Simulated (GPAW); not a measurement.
# Local fields in the dielectric function of BN (Fmm2), part 2 of 2

Aim: the dielectric function of BN (Fmm2), with and without local fields.

GPAW 26.7.0; LDA and many-body steps on it, plane waves.

So far. Step 3 (RPA response): The static value is 3.87. Step 4 (ALDA response): The static value is 3.98.

### 5. RPA response, local-field cutoff (10×10×10 mesh, 25 bands, screening to 100 eV, broadening 0.2 eV)

This step: linear response, RPA, on LDA, plane waves, PAW.

run.py reads:

```python
import json
import numpy as np
from gpaw.mpi import world
from gpaw.response.df import DielectricFunction

df = DielectricFunction('full.gpw',
    ecut=100,
    nbands=25,
    eta=0.2,
    frequencies={'type': 'nonlinear', 'domega0': 0.05, 'omega2': 10.0},
    intraband=False,
    txt='df.txt')
res = {'optical': {}, 'eels': []}
for d in 'xyz':
    y0, y = df.get_dielectric_function(direction=d, xc='RPA', filename=None)
    res['optical'][d] = [y0.real, y0.imag, y.real, y.imag]
res['w'] = df.get_frequencies()
for q_c in [[0.5, 0, 0]]:
    res['eels'].append(df.get_eels_spectrum(q_c=q_c, xc='RPA', filename=None))

if world.rank == 0:
    with open('result.json', 'w') as f:
        json.dump(res, f, default=lambda x: x.tolist())
```

The run is started by

```sh
> mpirun -n 4 gpaw python run.py
```

Numbers of over 12 decimals in the logs are rounded to 6 here.

Log:

```text
Using integrator: PointIntegrator
NonLinearFrequencyDescriptor(from 0.000 to 77.361 eV, 369 points)
Nonperiodic BCs:  [False False False]
Using integrator: PointIntegrator
NonLinearFrequencyDescriptor(from 0.000 to 77.361 eV, 369 points)
Nonperiodic BCs:  [False False False]

Calculating chi0 body with:
    Ground state adapter containing:
    Number of spins: 1
    Number of kpoints: 1000
    Number of irreducible kpoints: 171
    Number of completely occupied states: 4
    Number of partially occupied states: 4
    Occupied states memory: 0.84375 M / cpu

    Linear response parametrization:
    q_c: [0.0, 0.0, 0.0]
    Number of frequency points: 369
    Planewave cutoff: 100.0
    Number of bands: 25
    Number of planewaves: 41
    Broadening (eta): 0.2
    comm.size: 4
    kncomm.size: 4
    blockcomm.size: 1

    Memory estimate of potentially large arrays:
        chi0_wGG: 9.464859 M / cpu
Integrating chi0 body.

Symmetries of q_c:
    Direct symmetries (Uq -> q): 4
    Indirect symmetries (TUq -> q): 4
In total 8 allowed symmetries.

  [... matrices ...]
171 groups of equivalent kpoints. 82.900000% reduction.

Integral kind: spectral function

Calculating chi0 optical extensions with:
    Ground state adapter containing:
    Number of spins: 1
    Number of kpoints: 1000
    Number of irreducible kpoints: 171
    Number of completely occupied states: 4
    Number of partially occupied states: 4
    Occupied states memory: 0.84375 M / cpu

    Linear response parametrization:
    Number of frequency points: 369
    Planewave cutoff: 100.0
    Number of bands: 25
    Number of planewaves: 41
    Broadening (eta): 0.2
Integrating chi0 head and wings.

Symmetries of q_c:
    Direct symmetries (Uq -> q): 4
    Indirect symmetries (TUq -> q): 4
In total 8 allowed symmetries.

  [... matrices ...]
171 groups of equivalent kpoints. 82.900000% reduction.

Integral kind: spectral function wings

Calculating chi0 body with:
    Ground state adapter containing:
    Number of spins: 1
    Number of kpoints: 1000
    Number of irreducible kpoints: 171
    Number of completely occupied states: 4
    Number of partially occupied states: 4
    Occupied states memory: 0.84375 M / cpu

    Linear response parametrization:
    q_c: [0.5, 0.0, 0.0]
    Number of frequency points: 369
    Planewave cutoff: 100.0
    Number of bands: 25
    Number of planewaves: 42
    Broadening (eta): 0.2
    comm.size: 4
    kncomm.size: 4
    blockcomm.size: 1

    Memory estimate of potentially large arrays:
        chi0_wGG: 9.932190 M / cpu
Integrating chi0 body.

Symmetries of q_c:
    Direct symmetries (Uq -> q): 1
    Indirect symmetries (TUq -> q): 1
In total 2 allowed symmetries.

  [... matrices ...]
504 groups of equivalent kpoints. 49.6% reduction.

Integral kind: spectral function
```

It took 8.9 s on 4 MPI ranks of Intel Xeon Platinum 8488C (Sapphire Rapids), shared host; peak memory 1 GiB; 35 s of CPU time.

This step gave:

```yaml
eps_at_zero_frequency: 3.849
the_same_without_local_fields: 4.185
```

The static value is 3.85.

### 6. RPA response, fewer bands (10×10×10 mesh, 6 bands, screening to 50 eV, broadening 0.2 eV)

Changes to run.py since step 5:

```diff
@@ -6,4 +6,4 @@
 df = DielectricFunction('full.gpw',
-    ecut=100,
-    nbands=25,
+    ecut=50,
+    nbands=6,
     eta=0.2,
@@ -17,3 +17,3 @@
 res['w'] = df.get_frequencies()
-for q_c in [[0.5, 0, 0]]:
+for q_c in []:
     res['eels'].append(df.get_eels_spectrum(q_c=q_c, xc='RPA', filename=None))
```

The run is started by

```sh
> mpirun -n 4 gpaw python run.py
```

Log:

```text
Using integrator: PointIntegrator
NonLinearFrequencyDescriptor(from 0.000 to 30.625 eV, 271 points)
Nonperiodic BCs:  [False False False]
Using integrator: PointIntegrator
NonLinearFrequencyDescriptor(from 0.000 to 30.625 eV, 271 points)
Nonperiodic BCs:  [False False False]

Calculating chi0 body with:
    Ground state adapter containing:
    Number of spins: 1
    Number of kpoints: 1000
    Number of irreducible kpoints: 171
    Number of completely occupied states: 4
    Number of partially occupied states: 4
    Occupied states memory: 0.84375 M / cpu

[...]
Ground state adapter containing:
    Number of spins: 1
    Number of kpoints: 1000
    Number of irreducible kpoints: 171
    Number of completely occupied states: 4
    Number of partially occupied states: 4
    Occupied states memory: 0.84375 M / cpu

    Linear response parametrization:
    Number of frequency points: 271
    Planewave cutoff: 50.0
    Number of bands: 6
    Number of planewaves: 19
    Broadening (eta): 0.2
Integrating chi0 head and wings.

Symmetries of q_c:
    Direct symmetries (Uq -> q): 4
    Indirect symmetries (TUq -> q): 4
In total 8 allowed symmetries.

  [... matrices ...]
171 groups of equivalent kpoints. 82.900000% reduction.

Integral kind: spectral function wings
```

Wall time 4.3 s (4 MPI ranks); peak memory 0.92 GiB; 16 s of CPU time.

This step gave:

```yaml
eps_at_zero_frequency: 3.337
the_same_without_local_fields: 3.491
```

### 7. RPA response, scissors (10×10×10 mesh, 25 bands, screening to 50 eV, broadening 0.2 eV)

Changes to run.py since step 6:

```diff
@@ -7,3 +7,3 @@
     ecut=50,
-    nbands=6,
+    nbands=25,
     eta=0.2,
@@ -11,2 +11,3 @@
     intraband=False,
+    eshift=1.0,
     txt='df.txt')
```

The run is started by

```sh
> mpirun -n 4 gpaw python run.py
```

Log:

```text
Using integrator: PointIntegrator
NonLinearFrequencyDescriptor(from 0.000 to 77.361 eV, 369 points)
Nonperiodic BCs:  [False False False]
Using integrator: PointIntegrator
NonLinearFrequencyDescriptor(from 0.000 to 77.361 eV, 369 points)
Nonperiodic BCs:  [False False False]

Calculating chi0 body with:
    Ground state adapter containing:
    Number of spins: 1
    Number of kpoints: 1000
    Number of irreducible kpoints: 171
    Number of completely occupied states: 4
    Number of partially occupied states: 4
    Occupied states memory: 0.84375 M / cpu

[...]
Ground state adapter containing:
    Number of spins: 1
    Number of kpoints: 1000
    Number of irreducible kpoints: 171
    Number of completely occupied states: 4
    Number of partially occupied states: 4
    Occupied states memory: 0.84375 M / cpu

    Linear response parametrization:
    Number of frequency points: 369
    Planewave cutoff: 50.0
    Number of bands: 25
    Number of planewaves: 19
    Broadening (eta): 0.2
Integrating chi0 head and wings.

Symmetries of q_c:
    Direct symmetries (Uq -> q): 4
    Indirect symmetries (TUq -> q): 4
In total 8 allowed symmetries.

  [... matrices ...]
171 groups of equivalent kpoints. 82.900000% reduction.

Integral kind: spectral function wings
```

Run time: 5.8 s. Hardware: 4 MPI ranks; peak memory 0.93 GiB.

Numbers from this step:

```
ε at zero frequency           : 3.562
the same without local fields : 3.837
```

The static value is 3.56.

The ε₂ has structure finer than the step of the table below, so its rows give means over 2 eV, whole bins alone (the curve runs from 0 to 39.8 eV). Peaks (eV: height): xx, no local fields 6.0: 9.37, 6.6: 9.03, 15.0: 6.96; xx, local fields 6.8: 8.54, 15.0: 6.36; yy, no local fields 10.8: 5.84, 14.4: 4.89; yy, local fields 10.8: 3.84, 16.0: 2.25; zz, no local fields 6.0: 10.1, 15.0: 7.14.

RPA, broadening 0.2 eV. Table of ε₂ by photon energy; means over each step:

```
photon energy (eV)  xx, no local fields  xx, local fields  yy, no local fields  yy, local fields  zz, no local fields  zz, local fields
                 2               0.0525            0.0479               0.0109           0.00801               0.0539            0.0491
                 4                0.266             0.237               0.0345            0.0270                0.281             0.249
                 6                 6.09              5.50                0.414             0.379                 6.09              5.49
                 8                 3.30              3.30                0.441             0.364                 3.37              3.37
                10                0.994             0.964                 2.81              1.77                0.983             0.959
                12                0.694             0.636                 3.70              2.54                0.698             0.652
                14                 4.13              3.63                 3.41              1.37                 3.98              3.48
                16                 5.28              5.17                 1.47              1.77                 5.37              5.23
                18                 2.23              2.26                0.732             0.711                 2.28              2.31
                20                 1.78              1.84                0.816             0.596                 1.79              1.85
                22                0.864             0.937                0.833             0.665                0.811             0.891
                24                0.667             0.699                0.665             0.528                0.701             0.730
                26                0.467             0.505                0.583             0.389                0.446             0.487
                28                0.341             0.361                0.980             0.522                0.293             0.313
                30                0.216             0.217                0.777             0.662                0.247             0.246
                32                0.158             0.152                0.644             0.646                0.201             0.193
                34                0.242             0.235                0.429             0.644                0.257             0.249
                36                0.315             0.314                0.305             0.480                0.256             0.263
                38                0.169             0.185                0.270             0.395                0.176             0.185
```

### 8. RPA response, no empty band (10×10×10 mesh, 4 bands, screening to 30 eV, broadening 0.2 eV)

Changes to run.py since step 7:

```diff
@@ -6,4 +6,4 @@
 df = DielectricFunction('full.gpw',
-    ecut=50,
-    nbands=25,
+    ecut=30,
+    nbands=4,
     eta=0.2,
@@ -11,3 +11,2 @@
     intraband=False,
-    eshift=1.0,
     txt='df.txt')
```

The run is started by

```sh
> mpirun -n 4 gpaw python run.py
```

Log:

```text
Using integrator: PointIntegrator
NonLinearFrequencyDescriptor(from 0.000 to 17.662 eV, 205 points)
Nonperiodic BCs:  [False False False]
Using integrator: PointIntegrator
NonLinearFrequencyDescriptor(from 0.000 to 17.662 eV, 205 points)
Nonperiodic BCs:  [False False False]

Calculating chi0 body with:
    Ground state adapter containing:
    Number of spins: 1
    Number of kpoints: 1000
    Number of irreducible kpoints: 171
    Number of completely occupied states: 4
    Number of partially occupied states: 4
    Occupied states memory: 0.84375 M / cpu

[...]
Ground state adapter containing:
    Number of spins: 1
    Number of kpoints: 1000
    Number of irreducible kpoints: 171
    Number of completely occupied states: 4
    Number of partially occupied states: 4
    Occupied states memory: 0.84375 M / cpu

    Linear response parametrization:
    Number of frequency points: 205
    Planewave cutoff: 30.0
    Number of bands: 4
    Number of planewaves: 3
    Broadening (eta): 0.2
Integrating chi0 head and wings.

Symmetries of q_c:
    Direct symmetries (Uq -> q): 4
    Indirect symmetries (TUq -> q): 4
In total 8 allowed symmetries.

  [... matrices ...]
171 groups of equivalent kpoints. 82.900000% reduction.

Integral kind: spectral function wings
```

Wall time 4.2 s (4 MPI ranks); peak memory 0.91 GiB.

This step gave:

```yaml
eps_at_zero_frequency: 1
the_same_without_local_fields: 1
```

The run ended normally, though the input holds a fault or crude settings.

The fault put into this input: no empty band.

### 9. The runs together

Times are wall times on 4 MPI ranks of Intel Xeon Platinum 8488C (Sapphire Rapids), shared host, good to a factor of about two.

```
                                                                                               run  ε(0)  without local fields   time
                                                                                      RPA response  3.87                  4.19   30 s
                                                                                     ALDA response  3.98                  4.19  9.3 s
RPA response, local-field cutoff (10×10×10 mesh, 25 bands, screening to 100 eV, broadening 0.2 eV)  3.85                  4.19  8.9 s
         RPA response, fewer bands (10×10×10 mesh, 6 bands, screening to 50 eV, broadening 0.2 eV)  3.34                  3.49  4.3 s
           RPA response, scissors (10×10×10 mesh, 25 bands, screening to 50 eV, broadening 0.2 eV)  3.56                  3.84  5.8 s
```

### 10. Outcome

| Quantity | Value |
| --- | --- |
| RPA response | ε(0) 3.87 |
| ALDA response | ε(0) 3.98 |
| RPA response, local-field cutoff (10×10×10 mesh, 25 bands, screening to 100 eV, broadening 0.2 eV) | ε(0) 3.85 |
| RPA response, fewer bands (10×10×10 mesh, 6 bands, screening to 50 eV, broadening 0.2 eV) | ε(0) 3.34 |
| RPA response, scissors (10×10×10 mesh, 25 bands, screening to 50 eV, broadening 0.2 eV) | ε(0) 3.56 |

In the optical limit the electronic ε(0) is 3.87, against 4.19 without local fields. ALDA response: ε(0) = 3.98. RPA response, local-field cutoff (10×10×10 mesh, 25 bands, screening to 100 eV, broadening 0.2 eV): ε(0) = 3.85. RPA response, fewer bands (10×10×10 mesh, 6 bands, screening to 50 eV, broadening 0.2 eV): ε(0) = 3.34. RPA response, scissors (10×10×10 mesh, 25 bands, screening to 50 eV, broadening 0.2 eV): ε(0) = 3.56. ε(0) converges slowly with a Γ-centred mesh, and this one is not shown settled. Unless a shift is named, the levels are those of the density functional, and only a kernel with a long-range part can bind an exciton.

[Paths, hosts, dates, memory and timing lines, banners, echoed tables and standing remarks are left out of the program output.]

[Logs are printed without paths, hosts, clocks, repeated set-up lines and the standing remarks that a program may print on its own settings, such as how far it seeks lower states.]

[Runs of the session that timed out or met a known fault of the program may be left out.]

[Hosts, paths, dates, database ids (printed as entryN), source tags and the programs' standing remarks are cut or masked in the printed files.]
